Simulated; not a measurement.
# The self-interstitial N_i (7-fold void) in Be3N2 (P6_3/mmc) at charge −2, part 2 of 2

One charge state (−2) of a self-interstitial in Be3N2 (P6_3/mmc), run in a cell of 120 host atoms with 1 N put in.

Plane-wave PAW DFT, PBEsol; relaxation and single points of a defect supercell at fixed charge in a uniform background.

So far: Set-up; Geometry, PBEsol.

## (2) Geometry, PBEsol (continued)

Level of this step: plane-wave PAW DFT, PBEsol; relaxation of all atoms of a defect supercell at fixed charge in a uniform background.

Step by step:

```
step  energy less that of the first step (eV)  largest force component (eV/Å)
   1                                   0.0000                          6.3364
   2                                  -5.3968                          4.2491
   3                                  -8.4285                          0.7935
   4                                  -9.2586                          0.6532
   5                                  -9.7277                          1.3829
   6                                 -10.2028                          0.9707
   7                                 -10.5417                          0.6689
   8                                 -11.0349                          0.2549
   9                                 -11.1380                          0.1862
  10                                 -11.1379                          0.2265
  11                                 -11.1380                          0.1858
  12                                 -11.1379                          0.2252
  13                                 -11.1461                          0.0504
  14                                 -11.1537                          0.0892
  15                                 -11.1546                          0.0736
  16                                 -11.1553                          0.0249
  17                                 -11.1555                          0.0048
```

Relaxation steps 10, 12 were tried and not accepted.

The atoms that moved most (Å, from the sites as typed, ahead of the random displacement, the mean shift of all atoms taken out):

```
atom      dx      dy      dz  length
N110   0.001   0.451  -0.623   0.769
N121   0.000   0.752  -0.084   0.757
Be33  -0.002   0.651   0.066   0.654
Be97   0.009   0.379  -0.033   0.380
Be14   0.000   0.052  -0.320   0.325
Be92   0.156  -0.178   0.170   0.292
Be91  -0.156  -0.180   0.168   0.292
Be48   0.016  -0.004   0.267   0.268
```

The largest force component ends at 0.0048 eV/Å, within the tolerance of 0.02 eV/Å. The energy fell by 11.16 eV, counted from the randomly displaced start.

Neighbours of N121 at the end:

```
 atom  distance (Å)
 Be91         1.585
 Be92         1.585
 Be97         1.628
Be104         1.637
 Be33         1.740
 N110         1.947
 N115         2.369
 N116         2.369
```

## (3) Single point

Defect states can disperse in a cell of this size, so the energy is taken again at a 2×2×2 shifted mesh, on the relaxed structure. This run also reports how far each state near the gap is spread, and the spin density at the nuclei.

The sampling is now a 2×2×2 shifted mesh.

Contents of qm2_M1.point/input.yaml:

```yaml
crystal:
  checkpoint: "../qm2_M1.relax.run"
  host: checkpoint
total_charge: -2
basis:
  ecutwfc: 420
  xc_grid: 2
hamiltonian:
  xc: pbesol
kpoints:
  mp_grid: { grid: [2, 2, 2], shift: [0.5, 0.5, 0.5] }
magnetization:
  spin_polarized: true
  initial_magnetization: 1
  spin_locking: { lock_magnetization: hard }
scf:
  occupations: { method: fermi_dirac, width: 0.01 }
  max_iter: 60
output:
  forces: true
  eigenvalues: true
  charged_corrections:
    epsilon: [4.54, 4.54, 5.47]
    static_epsilon: [11.71, 11.71, 32.82]
    defect_position: [0.5, 0.666667, 0.09025]
  eigenstates: { localisation: true }
  populations: true
  efg: {}
  band_densities: [{ bands: [v1, v1] }, { bands: [c1, c1] }]
  write_density: true
  write_potential: true
  volumetric_format: npy
  elf: true
checkpoint:
  read: "../qm2_M1.relax.run"
  write: "../qm2_M1.point.run"
  compress: false
  write_wavefunctions: false
  write_every: 100000
```

On the command line:

```sh
$ dft run input.yaml --threads 4 --pin off --max-ram 7536MiB --backend cpu --events-out ev --progress --plain --runs-dir out
```

Numbers of over 12 decimals in the logs are rounded to 6 here.

Output:

```text
[...]
crystal.checkpoint: the structure is that of <dir>, a `relax` run, at its step 17: its result, under pbesol at a charge of -2 e; 121 atoms read, 0 with a starting moment; crystal.structure_sha256 for this input is
[...]
Crystal: 121 atoms, lattice volume = 812.349 Å³
Basis set: ecut = 420 eV, 15933 PW (Γ), exchange–correlation on 144×144×144 points (8 copies of the dense FFT grid, shifted against one another)
Bands: 317, of which v1, the nominal top of the filled ones, is band 196 counted from 1 (195 counted from 0)
Symmetry: 1 space group operations
[...]
k-points: 4 of 8 (time reversal used)
[...]
Starting moments: Σ|m| = 1 μB on 121 of 121 sites; this step starts from the density that it was given
[...]
iter 1 solved again at ethr=1.91e-7 eV; its pass at ethr=3.10e-3 eV (dr2=7.47e-4 eV) is discarded
[...]
SCF iter   6: F=-25159.957213 eV  HF=-25159.957213 eV  |F-HF|=8.80e-10  |Δ(HF+E_count)|=   1.38e-8  Δρ=4.41e-7 (↑3.84e-7 ↓4.41e-7)  dr2=2.72e-9  dr2_m=4.63e-10  M=1.000 μB ∫|m|=1.068 μB  ethr=2.10e-11  ⟨swp⟩=7.0  Hψ=10399  notcnv=0
SCF 1 converged in 6 iterations: F = -25159.957213 eV  dr2 = 2.72e-9
[...]
SCF converged after 6 iterations
Stability checked in part: among states of this total moment the steps that led to this state did not find it unstable. No probe was made; neither looks for a lower state of another moment (fixed_total_moment; see scf.lower_state_search)
Magnetization: 1.0000 μB (196.0000 up, 195.0000 down)
Absolute magnetization: 1.0698 μB (∫|ρ↑−ρ↓|, with the PAW one-centre terms)
[...]
Per-site moments (μB) at R_I (Å): [(4.7355452212650406e-5, 0.688246), (5.041645885137196e-5, 0.688265), (0.000180911, 0.690316), [... 118 left out ...]
Free energy (F): -25159.957213 eV
[...]
Internal energy: -25159.957213 eV  (E = F + TS)
E sigma→0 (E₀):  -25159.957213 eV
Fermi energy:    10.380717 (↑ 10.916024, ↓ 9.514643) eV
[...]
--- Forces (eV/Å), atoms counted from 1 ---
  atom   1  Be    -0.00772167    -0.01291547    -0.00315626
  atom   2  Be     0.00733128    -0.01228822    -0.00275971
  [... 30 atoms left out ...]
  atom  33  Be     0.00068396    -0.00822296     0.00182811
  [... 17 atoms left out ...]
  atom  51  N      0.01598140    -0.01130150    -0.02377927
  [... 5 atoms left out ...]
  atom  57  N     -0.00061322    -0.00581690     0.00450408
  [... 33 atoms left out ...]
  atom  91  Be     0.00597577     0.00710577     0.00266730
  atom  92  Be    -0.00456714     0.00614029     0.00021332
  [... 4 atoms left out ...]
  atom  97  Be    -0.00084917     0.00464447     0.00544090
  [... 6 atoms left out ...]
  atom 104  Be    -0.00015446    -0.01065663    -0.00332977
  [... 4 atoms left out ...]
  atom 109  N     -0.01462746    -0.01195392    -0.02374524
  [... 5 atoms left out ...]
  atom 115  N     -0.00651697    -0.00567342     0.00579405
  [... 5 atoms left out ...]
  atom 121  N      0.00005694    -0.00099525     0.02929195
  max |Σ_I F_I| component: 1.43e-5 eV/Å
--- PAW observables at the nuclei: V_zz in 10²¹ V/m², potentials from the cell's mean, atoms counted from 1 ---
  [... 64 lines on atoms farther from the defect left out ...]
  atom  33  Be V_zz =    -0.220912   η = 0.7393   by run symmetry: allowed
            electrostatic potential = -244.082575 V   contact ρ = 235.628127 e/Å³   contact ρ_s (e/Å³): all electrons +0.086231, valence +0.100087
  [... 34 lines on atoms farther from the defect left out ...]
  atom  51  N  V_zz =    -1.692822   η = 0.3624   by run symmetry: allowed
[...]
atom  57  N  V_zz =    +2.380296   η = 0.2794   by run symmetry: allowed
[...]
atom  91  Be V_zz =    +0.516580   η = 0.5663   by run symmetry: allowed
[...]
atom  92  Be V_zz =    +0.522223   η = 0.5586   by run symmetry: allowed
[...]
atom  97  Be V_zz =    -1.019730   η = 0.8445   by run symmetry: allowed
[...]
atom 104  Be V_zz =    +0.266846   η = 0.3023   by run symmetry: allowed
[...]
atom 109  N  V_zz =    -1.677509   η = 0.3581   by run symmetry: allowed
[...]
atom 115  N  V_zz =    +1.942223   η = 0.7724   by run symmetry: allowed
[...]
atom 121  N  V_zz =    +5.493947   η = 0.1840   by run symmetry: allowed
[...]
F Makov-Payne    = n/a  (the rows are of the electrons' constant alone; dft place-levels tells what screens the charge)
[...]
--- Band table (eV; the first three rows and the last of 8) ---
[...]
[... further k-points left out ...]
--- Löwdin populations: 121 sites ---
  site symbol       q [e]    m [muB]
     0     Be      0.5198     0.0000
     1     Be      0.5198     0.0000
  [... 30 atoms left out ...]
    32     Be      0.5076     0.0033
  [... 17 atoms left out ...]
    50      N      6.8159     0.0015
  [... 5 atoms left out ...]
    56      N      6.8363     0.0123
  [... 33 atoms left out ...]
    90     Be      0.5007    -0.0008
    91     Be      0.5007    -0.0009
  [... 4 atoms left out ...]
    96     Be      0.4881    -0.0029
  [... 6 atoms left out ...]
   103     Be      0.4932    -0.0004
  [... 4 atoms left out ...]
   108      N      6.8150     0.0014
  [... 5 atoms left out ...]
   114      N      6.8824     0.0136
  [... 5 atoms left out ...]
   120      N      6.7082     0.3852
  spilling = 0.049083 (of n_electrons = 391.000000)
--- Band densities, each state counted as filled ---
  window                                       electrons  max residual (eV)  cut levels
  bands: [v1, v1]                    1.000000 + 1.000000             4.2e-4           0
  bands: [c1, c1]                    1.000000 + 1.000000             9.6e-5           0
```

Elapsed: 3.4 min, on 4 threads of Arm Neoverse V2, shared host; peak memory 5.2 GiB; 13 min of CPU time.

In the SCF lines HF is the Harris–Foulkes energy and dr2 the Hartree energy of the density residual, in eV; the loop may stop once dr2 is under the threshold and the program's other checks hold. Hψ counts applications of the Hamiltonian.

Under PBEsol at a 2×2×2 shifted mesh the largest force component on this structure is 0.04 eV/Å.

From eigenstates.tsv, first k-point; energies on the run's zero. The participation number counts the atoms that a state is spread over, of 121; bands count from 0.

```
spin  band  energy (eV)  occupation  participation  largest share on  share
down   189        7.481        1.00           56.4               N25   0.05
down   190        7.494        1.00           51.7              N118   0.05
down   191        7.640        1.00           45.4              N116   0.06
down   192        7.850        1.00           45.9               N89   0.06
down   193        8.156        1.00           14.6              N121   0.18
down   194        8.232        1.00           13.2              N121   0.22
down   195       10.803        0.00            5.6              N110   0.31
down   196       12.334        0.00           82.9              Be16   0.02
down   197       12.383        0.00           99.4              Be43   0.02
down   198       12.584        0.00           83.5              Be17   0.02
down   199       12.864        0.00           87.8              Be73   0.03
  up   190        7.468        1.00           55.9               N26   0.05
  up   191        7.614        1.00           45.6              N116   0.06
  up   192        7.817        1.00           46.4               N89   0.06
  up   193        8.069        1.00           16.3              N121   0.16
  up   194        8.107        1.00           14.2              N121   0.21
  up   195        9.926        1.00            5.1              N110   0.32
  up   196       12.331        0.00           83.0              Be16   0.02
  up   197       12.374        0.00          100.4              Be43   0.02
  up   198       12.576        0.00           83.4              Be17   0.02
  up   199       12.855        0.00           87.3              Be73   0.03
  up   200       12.981        0.00           86.9              Be15   0.03
```

Under PBEsol at the first k-point of a 2×2×2 shifted mesh, the highest filled state is spin up, spread over 5 of 121 atoms, and the lowest empty one, 0.88 eV above it, is spin down, spread over 6 of 121 atoms.

Löwdin populations of the atoms near the centre, and their excess over far atoms of the same element, which can also hold differences between inequivalent host sites (the log counts sites from 0):

```
 atom  distance from the centre (Å)  electrons  excess
 N121                          0.76      6.708  -0.128
 Be33                          0.99      0.508  -0.014
 Be91                          1.70      0.501  -0.020
 Be92                          1.70      0.501  -0.020
 Be97                          1.71      0.488  -0.033
Be104                          2.02      0.493  -0.028
  N51                          2.06      6.816  -0.020
 N109                          2.06      6.815  -0.021
```

The largest moments in the atoms' spheres: N110 0.28, N121 0.24, Be33 0.02, N120 0.01, N89 0.01, N57 0.01 μB.

Isotropic hyperfine couplings from the contact spin densities (Fermi contact term with core polarisation, no dipolar part), the largest:

```
atom  isotope  distance from the centre (Å)  contact spin density (e/Å³)  A (MHz)
N121      14N                          0.76                        0.994     47.6
N110      14N                          2.57                        0.962     46.1
Be33      9Be                          0.99                       0.0862     -8.0
N120      14N                          4.49                       0.0982      4.7
 N89      14N                          4.49                       0.0972      4.7
 N57      14N                          2.23                       0.0597      2.9
N116      14N                          2.43                       0.0582      2.8
N115      14N                          2.43                       0.0580      2.8
Be97      9Be                          1.71                      -0.0285      2.7
Be63      9Be                          3.26                       0.0195     -1.8
```

Spin density in the ac plane at fractional y = 0.667, through the centre, with atoms of Be and N within 0.45 Å of it.

Values in e/Å³, 13 rows by 16 columns, each cell a mean:
```
0.00 0.00 0.00 0.00 0.00 0.00 0.00 0.00 0.01 0.00 0.00 0.00 0.00 0.00 0.00 0.00
0.00 0.00 0.00 0.00 0.00 0.00 0.00 0.00 0.00 0.00 0.00 0.00 0.00 0.00 0.00 0.00
0.00 0.00 0.00 0.00 0.00 0.00 0.00 0.00 0.00 0.00 0.00 0.00 0.00 0.00 0.00 0.00
0.00 0.00 0.00 0.00 0.00 0.00 0.00 0.00 0.00 0.00 0.00 0.00 0.00 0.00 0.00 0.00
0.00 0.00 0.00 0.00 0.00 0.00 0.00 0.00 0.00 0.00 0.00 0.00 0.00 0.00 0.00 0.00
0.00 0.00 0.00 0.00 0.00 0.00 0.00 0.00 0.00 0.00 0.00 0.00 0.00 0.00 0.00 0.00
0.00 0.00 0.00 0.00 0.00 0.00 0.00 0.00 0.00 0.00 0.00 0.00 0.00 0.00 0.00 0.00
0.00 0.00 0.00 0.00 0.00 0.00 0.00 0.00 0.00 0.00 0.00 0.00 0.00 0.00 0.00 0.00
0.00 0.00 0.00 0.00 0.00 0.00 0.00 0.00 0.00 0.00 0.00 0.01 0.00 0.00 0.00 0.00
0.00 0.00 0.00 0.00 0.00 0.00 0.00 0.00 0.00 0.00 0.01 0.01 0.00 0.00 0.00 0.00
0.00 0.00 0.00 0.00 0.00 0.00 0.00 0.02 0.04 0.01 0.00 0.00 0.00 0.00 0.00 0.00
0.00 0.00 0.00 0.00 0.00 0.00 0.01 0.06 0.11 0.02 0.00 0.00 0.00 0.00 0.00 0.00
0.00 0.00 0.00 0.00 0.00 0.00 0.00 0.00 0.01 0.01 0.00 0.00 0.00 0.00 0.00 0.00
```
Columns run along a (9.8 Å), rows up along c (9.7 Å). Atoms in or near the plane, at fractional coordinates: Be at (0.16, 0.08), Be at (0.00, 0.58), Be at (0.00, 0.92), Be at (0.16, 0.42), Be at (0.33, 0.28), Be at (0.33, 0.78), N at (0.31, 0.99), N at (0.33, 0.50), N at (0.16, 0.25), N at (0.00, 0.75), Be at (0.66, 0.10), Be at (0.50, 0.58), Be at (0.54, 0.92), Be at (0.67, 0.43) and more.

Valence density in the ac plane at fractional y = 0.667, through the centre, with atoms of Be and N within 0.45 Å of it. It is the smooth field of the valence electrons, not physical close to the nuclei.

Values in e/Å³, 13 rows by 16 columns, each cell a mean:
```
0.2 0.2 0.1 0.4 1.7 2.3 0.7 0.2 0.2 0.2 0.1 0.2 1.0 2.0 1.0 0.3
0.4 0.2 0.1 0.1 0.3 0.4 0.3 0.3 0.4 0.2 0.1 0.1 0.2 0.2 0.2 0.3
2.2 0.6 0.1 0.1 0.2 0.1 0.5 1.7 2.2 0.6 0.1 0.1 0.2 0.2 0.4 1.7
2.7 0.7 0.1 0.1 0.2 0.2 0.5 2.0 2.6 0.7 0.1 0.1 0.2 0.1 0.5 2.1
0.5 0.2 0.1 0.1 0.1 0.2 0.2 0.4 0.5 0.2 0.1 0.1 0.2 0.2 0.3 0.5
0.2 0.2 0.1 0.2 0.7 1.4 0.7 0.2 0.1 0.2 0.1 0.2 0.7 1.7 0.9 0.3
0.2 0.3 0.2 0.3 1.6 3.2 1.4 0.3 0.2 0.2 0.2 0.3 1.4 3.1 1.6 0.3
0.1 0.2 0.2 0.3 0.6 0.9 0.4 0.1 0.1 0.2 0.2 0.3 0.4 0.7 0.4 0.1
0.1 0.3 1.0 0.7 0.3 0.2 0.2 0.1 0.1 0.3 1.3 1.2 0.4 0.2 0.2 0.1
0.1 0.9 3.1 2.3 0.5 0.1 0.2 0.1 0.1 0.6 2.8 2.7 0.7 0.1 0.2 0.1
0.1 0.5 1.4 1.0 0.3 0.2 0.2 0.2 0.3 0.4 0.9 0.8 0.3 0.2 0.2 0.1
0.1 0.2 0.2 0.3 0.3 0.3 0.3 0.5 1.0 0.9 0.3 0.2 0.4 0.5 0.3 0.1
0.2 0.2 0.2 0.5 1.8 2.4 0.8 0.4 0.8 0.6 0.3 0.3 1.5 2.9 1.3 0.3
```
Columns run along a (9.8 Å), rows up along c (9.7 Å). Atoms in or near the plane, at fractional coordinates: Be at (0.16, 0.08), Be at (0.00, 0.58), Be at (0.00, 0.92), Be at (0.16, 0.42), Be at (0.33, 0.28), Be at (0.33, 0.78), N at (0.31, 0.99), N at (0.33, 0.50), N at (0.16, 0.25), N at (0.00, 0.75), Be at (0.66, 0.10), Be at (0.50, 0.58), Be at (0.54, 0.92), Be at (0.67, 0.43) and more.

Electrostatic potential energy in the ac plane at fractional y = 0.667, through the centre, with atoms of Be and N within 0.45 Å of it. With pseudopotentials it is smooth inside the atoms' cores, unlike the true potential.

Values in eV, 13 rows by 16 columns, each cell a mean:
```
-25   3   9   9 -14 -26   4  -1 -18  -1   9  10   0 -20  -2 -18
-14   6  11  11   8   3   7   1 -13   1  10  11  10  10   8 -10
-22   7  12  11  -5 -31  -7 -12 -23   6  12  11   3 -10   2 -12
-32   5  12  11   2 -12   1 -18 -31   5  12  11  -6 -32  -8 -20
 -9   7  11  11  10  10   9  -4 -10   7  11  11   8   3   6  -3
-30   1   9   9   4  -9   3 -19 -29   2   9   9   3 -13   0 -20
  2   3  -7  -1 -14 -43  -9   5   3   4  -9  -5 -10 -41 -12   4
 10  -2 -33 -16   4   0   8  10  10   2 -29 -19   6   4   8  10
 11   8  -6   0   0 -11   3  11  12   9  -8  -6   5  -3   5  11
 12   2 -41 -24 -10 -31  -3  11  12   7 -34 -31  -8 -34  -9  10
 12   8 -10  -2   7   4   8  10  11   9  -2  -1   5  -2   5  11
 10   2 -25 -13   8   9   7   5   0   0 -22 -18   6   7  10  10
  6   3 -16  -8 -16 -27   3   6   3   5  -3  -1 -10 -37  -7   7
```
Columns run along a (9.8 Å; values clipped at the 3rd and 97th percentile), rows up along c (9.7 Å). Atoms in or near the plane, at fractional coordinates: Be at (0.16, 0.08), Be at (0.00, 0.58), Be at (0.00, 0.92), Be at (0.16, 0.42), Be at (0.33, 0.28), Be at (0.33, 0.78), N at (0.31, 0.99), N at (0.33, 0.50), N at (0.16, 0.25), N at (0.00, 0.75), Be at (0.66, 0.10), Be at (0.50, 0.58), Be at (0.54, 0.92), Be at (0.67, 0.43) and more.

From the caveats of place-levels on the PBEsol run of this state at a 2×2×2 shifted mesh, each cut to its opening words:

- charge −2 (1 μB): it parts from the run at its places by a charge that spreads by about 2.2 Å along one vector (1.7 Å or more is wide), by its potential at epsilon [4.54, 4.54, [...]
- charge −2 (1 μB): the far atoms show a dipole or second moment of the defect's charge, for which the correction takes or leaves out 1.89 eV: further moments aren't read, and the [...]

## (4) Results

```
charge                                                                 : −2
total moment                                                           : 1.00 μB, locked in the input
energy gained in the first finished relaxation of this state as set up : 11.16 eV, from the start as set up
largest displacement from the places given at the start                : 0.77 Å
neighbours of N121                                                     : Be 1.58, Be 1.59, Be 1.63, Be 1.64, Be 1.74, N 1.95 Å
highest filled state at the first k-point                              : spin up, spread over 5 of 121 atoms
lowest empty state at the first k-point                                : 0.88 eV above it, spin down, spread over 6 of 121 atoms
largest moment in an atom's sphere                                     : 0.28 μB on N110
largest contact hyperfine coupling                                     : 48 MHz (14N, N121)
```

At charge −2 the cell relaxes by 11.16 eV from its start (a figure that depends in part on that start) in its first finished relaxation; after the last one (PBEsol) atoms stand up to 0.77 Å from the places given at the start; at the first k-point the highest filled state is spread over 5 of 121 atoms and the lowest empty one lies 0.88 eV above it. place-levels (PBEsol) holds charge −2 at 1 μB, and puts (−1/−2) at 5.27 eV (no change of the lowest state) and (−2/−3) at 2.32 eV (no change of the lowest state) above the valence top, with a gap of 3.25 eV. The energy fell by 11.155 eV from the randomly displaced start; against the sites as typed, N110 ends farthest off, by 0.77 Å, once the mean shift is taken out. N121 ends 0.76 Å from where it was put, so the defect's name tells the start alone. Against a neutral run at the same places, place-levels reads the difference in charge as wide (2.23 Å where it is widest against the cell, wide from 1.68 Å); the carrier so read can be that of either run. Keep in mind: PBEsol makes the gap too small and tends to spread out bound carriers.

[Logs are printed without paths, hosts, clocks, repeated set-up lines and the standing remarks that a program may print on its own settings, such as how far it seeks lower states.]

[Hosts, paths, dates, database ids (printed as entryN), source tags and the programs' standing remarks are cut or masked in the printed files.]

[A defect's name tells the site on which it was built; relaxed atoms can leave that site.]

[For some hosts the program warned that the k-mesh of the response run may be too coarse for force constants and the static dielectric constant; such warnings are not shown here.]
